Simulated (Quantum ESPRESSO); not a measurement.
# BaO (Fm-3m): converging a phonon run

Aim: how the phonons of BaO (Fm-3m) move with one setting, and at what cost.

Program: Quantum ESPRESSO 7.5. Level of theory: DFT LDA, scalar-relativistic, plane waves, PseudoDojo norm-conserving pseudopotentials. Results are calculated unless marked as measured.

The database entry behind the starting cell differs from later determinations by our own check (about 0.7 % short), so it need not match the best structure at ambient conditions.

### 1. The structure

The structure is cubic, space group Fm-3m (No. 225). Conventional cell: a = 5.500 Å, b = 5.500 Å, c = 5.500 Å, α = 90.00°, β = 90.00°, γ = 90.00°. Ba has 6 O at 2.75 Å nearest. O has 6 Ba at 2.75 Å nearest. Farther neighbours and most contacts between anions are not listed.

### 2. A probe with smearing

Before anything dear is run, a loose run with smearing shows whether this is a metal and how far the cell is from rest.

probe.in

```
&control
   calculation = 'scf'
   prefix = 'x'
   outdir = './tmp'
   pseudo_dir = './pseudo'
   tprnfor = .true.
   tstress = .true.
   verbosity = 'high'
/
&system
   ibrav = 2
   celldm(1) = 10.39349369
   nat = 2
   ntyp = 2
   ecutwfc = 84.0
   occupations = 'smearing'
   smearing = 'gaussian'
   degauss = 0.01
/
&electrons
   conv_thr = 1.0d-07
   mixing_beta = 0.7
   electron_maxstep = 100
/
ATOMIC_SPECIES
 Ba    137.3270  Ba.upf
 O      15.9990  O.upf
ATOMIC_POSITIONS crystal
 Ba     0.000000000   0.000000000   0.000000000
 O      0.500000000   0.500000000   0.500000000
K_POINTS automatic
 6 6 6 0 0 0
```

The run is started by

```
$ OMP_NUM_THREADS=1 mpirun -n 8 pw.x -nk 8 -in probe.in > probe.out
```

Output:

```text
[banners, grids, parts of the stress and lines that vanish by symmetry left out]
Program PWSCF v.7.5
     bravais-lattice index     =            2
     lattice parameter (alat)  =      10.3935  a.u.
[...]
kinetic-energy cutoff     =      84.0000  Ry
     charge density cutoff     =     336.0000  Ry
     scf convergence threshold =      1.0E-07
[...]
Exchange-correlation= SLA  PW   NOGX NOGC
                           (   1   4   0   0   0   0   0)
[...]
48 Sym. Ops., with inversion, found
[...]
(     0          1          0      )
                  (     0          0          1      )
[...]
(  0.0000000  1.0000000  0.0000000 )
                  (  0.0000000  0.0000000  1.0000000 )
[...]
(     1          0         -1      )
                  (     0          0         -1      )
[...]
(  0.0000000 -1.0000000  0.0000000 )
[...]
(     0          1         -1      )
                  (     0          1          0      )
[...]
( -1.0000000  0.0000000  0.0000000 )
                  (  0.0000000  1.0000000  0.0000000 )
[...]
number of k points=    16  Gaussian smearing, width (Ry)=  0.0100
[...]
End of self-consistent calculation
[...]
the Fermi energy is     9.4584 ev
!    total energy              =     -89.57492053 Ry
[...]
convergence has been achieved in  10 iterations
[...]
atom    1 type  1   force =     0.00000000   -0.00000000    0.00000000
     atom    2 type  2   force =     0.00000000    0.00000000   -0.00000000
[...]
Total force =     0.000000     Total SCF correction =     0.000000
[...]
total   stress  (Ry/bohr**3)                   (kbar)     P=      -21.38
[...]
XML data file, charge density, pseudopotentials, collected wavefunctions

   JOB DONE.
```

Elapsed: 4.2 s, on 8 MPI ranks of Intel Xeon at 2.70GHz, shared host.

This step gave:

```
volume per atom   : 20.80 Å³
pressure          : -2.138 GPa
gap on the k-mesh : 1.800 eV
```

A gap of 1.8 eV opens on this mesh, so the crystal is taken as an insulator; the start stands at -2.1 GPa.

### 3. Relaxation

The harmonic expansion starts where the forces on the atoms vanish, and stress shifts the frequencies, so cell and atoms are relaxed with tight thresholds.

relax.in

```
&control
   calculation = 'vc-relax'
   prefix = 'x'
   outdir = './tmp'
   pseudo_dir = './pseudo'
   tprnfor = .true.
   tstress = .true.
   forc_conv_thr = 2.0d-05
   etot_conv_thr = 1.0d-07
   nstep = 40
/
&system
   ibrav = 2
   celldm(1) = 10.39349369
   nat = 2
   ntyp = 2
   ecutwfc = 84.0
   occupations = 'fixed'
   nbnd = 10
/
&electrons
   conv_thr = 1.0d-11
   mixing_beta = 0.7
   electron_maxstep = 100
/
&ions
/
&cell
   press_conv_thr = 0.2
/
ATOMIC_SPECIES
 Ba    137.3270  Ba.upf
 O      15.9990  O.upf
ATOMIC_POSITIONS crystal
 Ba     0.000000000   0.000000000   0.000000000
 O      0.500000000   0.500000000   0.500000000
K_POINTS automatic
 10 10 10 0 0 0
```

The run is started by

```
$ OMP_NUM_THREADS=1 mpirun -n 8 pw.x -nk 8 -in relax.in > relax.out
```

Output:

```text
[banners, grids, parts of the stress and lines that vanish by symmetry left out]
[banner, memory and clock lines left out]
Program PWSCF v.7.5

[...]
kinetic-energy cutoff     =      84.0000  Ry
     charge density cutoff     =     336.0000  Ry
     scf convergence threshold =      1.0E-11
[...]
energy convergence thresh.=      1.0E-07
     force convergence thresh. =      2.0E-05
     press convergence thresh. =      2.0E-01
     Exchange-correlation= SLA  PW   NOGX NOGC
                           (   1   4   0   0   0   0   0)
[...]
48 Sym. Ops., with inversion, found
[...]
number of k points=    47
[...]
End of self-consistent calculation
[...]
highest occupied, lowest unoccupied level (ev):     8.5706   10.3717
!    total energy              =     -89.57492924 Ry
[...]
convergence has been achieved in  17 iterations
[...]
atom    1 type  1   force =     0.00000000   -0.00000000    0.00000000
     atom    2 type  2   force =     0.00000000    0.00000000   -0.00000000
     Total force =     0.000000     Total SCF correction =     0.000000
[...]
total   stress  (Ry/bohr**3)                   (kbar)     P=      -21.21
[...]
number of bfgs steps    =   0
[...]
CELL_PARAMETERS (alat= 10.39349369)
[...]
ATOMIC_POSITIONS (crystal)
Ba               0.0000000000       -0.0000000000       -0.0000000000
O                0.5000000000        0.5000000000        0.5000000000
[...]
New effective cutoffs (rho, wfc):  337.19   84.61
[...]
End of self-consistent calculation
[...]
highest occupied, lowest unoccupied level (ev):     8.7269   10.4864
!    total energy              =     -89.57527974 Ry
[...]
convergence has been achieved in   7 iterations
[...]
atom    1 type  1   force =     0.00000000    0.00000000    0.00000000
     atom    2 type  2   force =     0.00000000    0.00000000    0.00000000
     Total force =     0.000000     Total SCF correction =     0.000000
[...]
total   stress  (Ry/bohr**3)                   (kbar)     P=      -12.80
[...]
number of bfgs steps    =   1
[...]
CELL_PARAMETERS (alat= 10.39349369)
[...]
ATOMIC_POSITIONS (crystal)
Ba               0.0000000000       -0.0000000000       -0.0000000000
O                0.5000000000        0.5000000000        0.5000000000
[...]
New effective cutoffs (rho, wfc):  340.87   85.53
[...]
End of self-consistent calculation
[...]
highest occupied, lowest unoccupied level (ev):     8.9663   10.6606
!    total energy              =     -89.57546810 Ry
[...]
convergence has been achieved in   8 iterations
[...]
atom    1 type  1   force =    -0.00000000    0.00000000    0.00000000
     atom    2 type  2   force =    -0.00000000   -0.00000000    0.00000000
     Total force =     0.000000     Total SCF correction =     0.000000
[...]
total   stress  (Ry/bohr**3)                   (kbar)     P=        0.65
[...]
number of bfgs steps    =   2
[...]
CELL_PARAMETERS (alat= 10.39349369)
[...]
ATOMIC_POSITIONS (crystal)
[...]
New effective cutoffs (rho, wfc):  340.69   85.48
[...]
End of self-consistent calculation
[...]
highest occupied, lowest unoccupied level (ev):     8.9547   10.6522
!    total energy              =     -89.57546856 Ry
[...]
convergence has been achieved in   7 iterations
[...]
atom    1 type  1   force =    -0.00000000   -0.00000000    0.00000000
     atom    2 type  2   force =    -0.00000000   -0.00000000    0.00000000
     Total force =     0.000000     Total SCF correction =     0.000000
[...]
total   stress  (Ry/bohr**3)                   (kbar)     P=       -0.02
[...]
number of bfgs steps    =   3
[...]
small trust_radius: resetting bfgs history
[...]
CELL_PARAMETERS (alat= 10.39349369)
[...]
ATOMIC_POSITIONS (crystal)
[...]
New effective cutoffs (rho, wfc):  340.69   85.48
[...]
End of self-consistent calculation
[...]
highest occupied, lowest unoccupied level (ev):     8.9548   10.6523
!    total energy              =     -89.57546856 Ry
[...]
convergence has been achieved in   3 iterations
[...]
atom    1 type  1   force =     0.00000000    0.00000000    0.00000000
     atom    2 type  2   force =    -0.00000000   -0.00000000    0.00000000
     Total force =     0.000000     Total SCF correction =     0.000000
[...]
total   stress  (Ry/bohr**3)                   (kbar)     P=       -0.01
[...]
bfgs converged in   5 scf cycles and   4 bfgs steps
[...]
End of BFGS Geometry Optimization
     Final enthalpy           =     -89.5754685555 Ry
     File ./tmp/x.bfgs deleted, as requested
[...]
CELL_PARAMETERS (alat= 10.39349369)
[...]
ATOMIC_POSITIONS (crystal)
Ba               0.0000000000        0.0000000000       -0.0000000000
O                0.5000000000        0.5000000000        0.5000000000
[...]
Final scf calculation at the relaxed structure.
[...]
kinetic-energy cutoff     =      84.0000  Ry
     charge density cutoff     =     336.0000  Ry
     scf convergence threshold =      1.0E-13
[...]
press convergence thresh. =      2.0E-01
     Exchange-correlation= SLA  PW   NOGX NOGC
                           (   1   4   0   0   0   0   0)
[...]
48 Sym. Ops., with inversion, found
[...]
number of k points=    47
[...]
c_bands:  1 eigenvalues not converged
     c_bands:  1 eigenvalues not converged
     c_bands:  1 eigenvalues not converged
[...]
End of self-consistent calculation
[...]
highest occupied, lowest unoccupied level (ev):     8.9548   10.6523
!    total energy              =     -89.57546164 Ry
[...]
convergence has been achieved in  16 iterations
[...]
atom    1 type  1   force =    -0.00000000    0.00000000    0.00000000
     atom    2 type  2   force =    -0.00000000   -0.00000000   -0.00000000
     Total force =     0.000000     Total SCF correction =     0.000000
[...]
total   stress  (Ry/bohr**3)                   (kbar)     P=       -0.09
[...]
XML data file, charge density, pseudopotentials, collected wavefunctions
```

The job ended after 46 s (8 MPI ranks; 6.1 min of CPU time).

Relaxation path:

| step | energy less that of the first step (eV) | largest force (eV/Å) | pressure (GPa) | volume (Å³) |
| --- | --- | --- | --- | --- |
| 1 | 0.0000 | 0.0000 | -2.12 | 41.59 |
| 2 | -0.0048 | 0.0000 | -1.28 | 41.15 |
| 3 | -0.0073 | 0.0000 | 0.07 | 40.48 |
| 4 | -0.0073 | 0.0000 | 0.00 | 40.51 |
| 5 | -0.0073 | 0.0000 | 0.00 | 40.51 |
| 6 | -0.0072 | 0.0000 | -0.01 | 40.51 |

| conventional cell, symmetrised | before | after | change |
| --- | --- | --- | --- |
| a (Å) | 5.500 | 5.452 | -0.9 % |
| b (Å) | 5.500 | 5.452 | -0.9 % |
| c (Å) | 5.500 | 5.452 | -0.9 % |
| volume (Å³/atom) | 20.80 | 20.26 | -2.6 % |

Final coordinates:

```cif
data_structure
_symmetry_space_group_name_H-M 'P 1'
_symmetry_Int_Tables_number 1
_cell_length_a 3.8551
_cell_length_b 3.8551
_cell_length_c 3.8551
_cell_angle_alpha 60.000
_cell_angle_beta 60.000
_cell_angle_gamma 60.000
_cell_volume 40.51
loop_
_atom_site_label
_atom_site_type_symbol
_atom_site_fract_x
_atom_site_fract_y
_atom_site_fract_z
_atom_site_occupancy
Ba1 Ba 0.00000 0.00000 0.00000 1
O2 O 0.50000 0.50000 0.50000 1
```

The last row of the table of steps is pw.x's closing run on a basis chosen anew for the final cell, so its energy can jump.

Numbers from this step:

```yaml
volume_per_atom: 20.26 Å³
pressure: -0.009 GPa
gap_on_the_k_mesh: 1.697 eV
```

The volume changes by -2.6 % from the cell with which this run began.

### 4. Ground state

The response is built on this ground state, so it is converged far tighter than an energy would need. With a gap, occupations are fixed, which also allows the response to an electric field.

scf.in

```
&control
   calculation = 'scf'
   prefix = 'x'
   outdir = './tmp'
   pseudo_dir = './pseudo'
   tprnfor = .true.
   tstress = .true.
/
&system
   ibrav = 2
   celldm(1) = 10.30262882
   nat = 2
   ntyp = 2
   ecutwfc = 84.0
   occupations = 'fixed'
   nbnd = 10
/
&electrons
   conv_thr = 1.0d-12
   mixing_beta = 0.7
   electron_maxstep = 100
/
ATOMIC_SPECIES
 Ba    137.3270  Ba.upf
 O      15.9990  O.upf
ATOMIC_POSITIONS crystal
 Ba     0.000000000   0.000000000   0.000000000
 O      0.500000000   0.500000000   0.500000000
K_POINTS automatic
 12 12 12 0 0 0
```

The run is started by

```
$ OMP_NUM_THREADS=1 mpirun -n 8 pw.x -nk 8 -in scf.in > scf.out
```

Output:

```text
[banners, grids, parts of the stress and lines that vanish by symmetry left out]
[banner, memory and clock lines left out]
Program PWSCF v.7.5

[...]
kinetic-energy cutoff     =      84.0000  Ry
     charge density cutoff     =     336.0000  Ry
     scf convergence threshold =      1.0E-12
[...]
Exchange-correlation= SLA  PW   NOGX NOGC
                           (   1   4   0   0   0   0   0)
[...]
48 Sym. Ops., with inversion, found
[...]
number of k points=    72
[...]
End of self-consistent calculation
[...]
highest occupied, lowest unoccupied level (ev):     8.9548   10.6523
!    total energy              =     -89.57546165 Ry
[...]
convergence has been achieved in  18 iterations
[...]
atom    1 type  1   force =     0.00000000   -0.00000000    0.00000000
     atom    2 type  2   force =     0.00000000    0.00000000    0.00000000
     Total force =     0.000000     Total SCF correction =     0.000000
[...]
total   stress  (Ry/bohr**3)                   (kbar)     P=       -0.09
[...]
XML data file, charge density, pseudopotentials, collected wavefunctions
```

The job ended after 16 s (8 MPI ranks).

The cell stands at -0.009 GPa, close enough for phonons.

[end of part 1 of 8]

[Host names and launcher messages were left out of these logs when they were recorded.]

[Logs are printed without paths, hosts, clocks, repeated set-up lines and the standing remarks that a program may print on its own settings, such as how far it seeks lower states.]

[Hosts, paths, dates, database ids (printed as entryN), source tags and the programs' standing remarks are cut or masked in the printed files.]
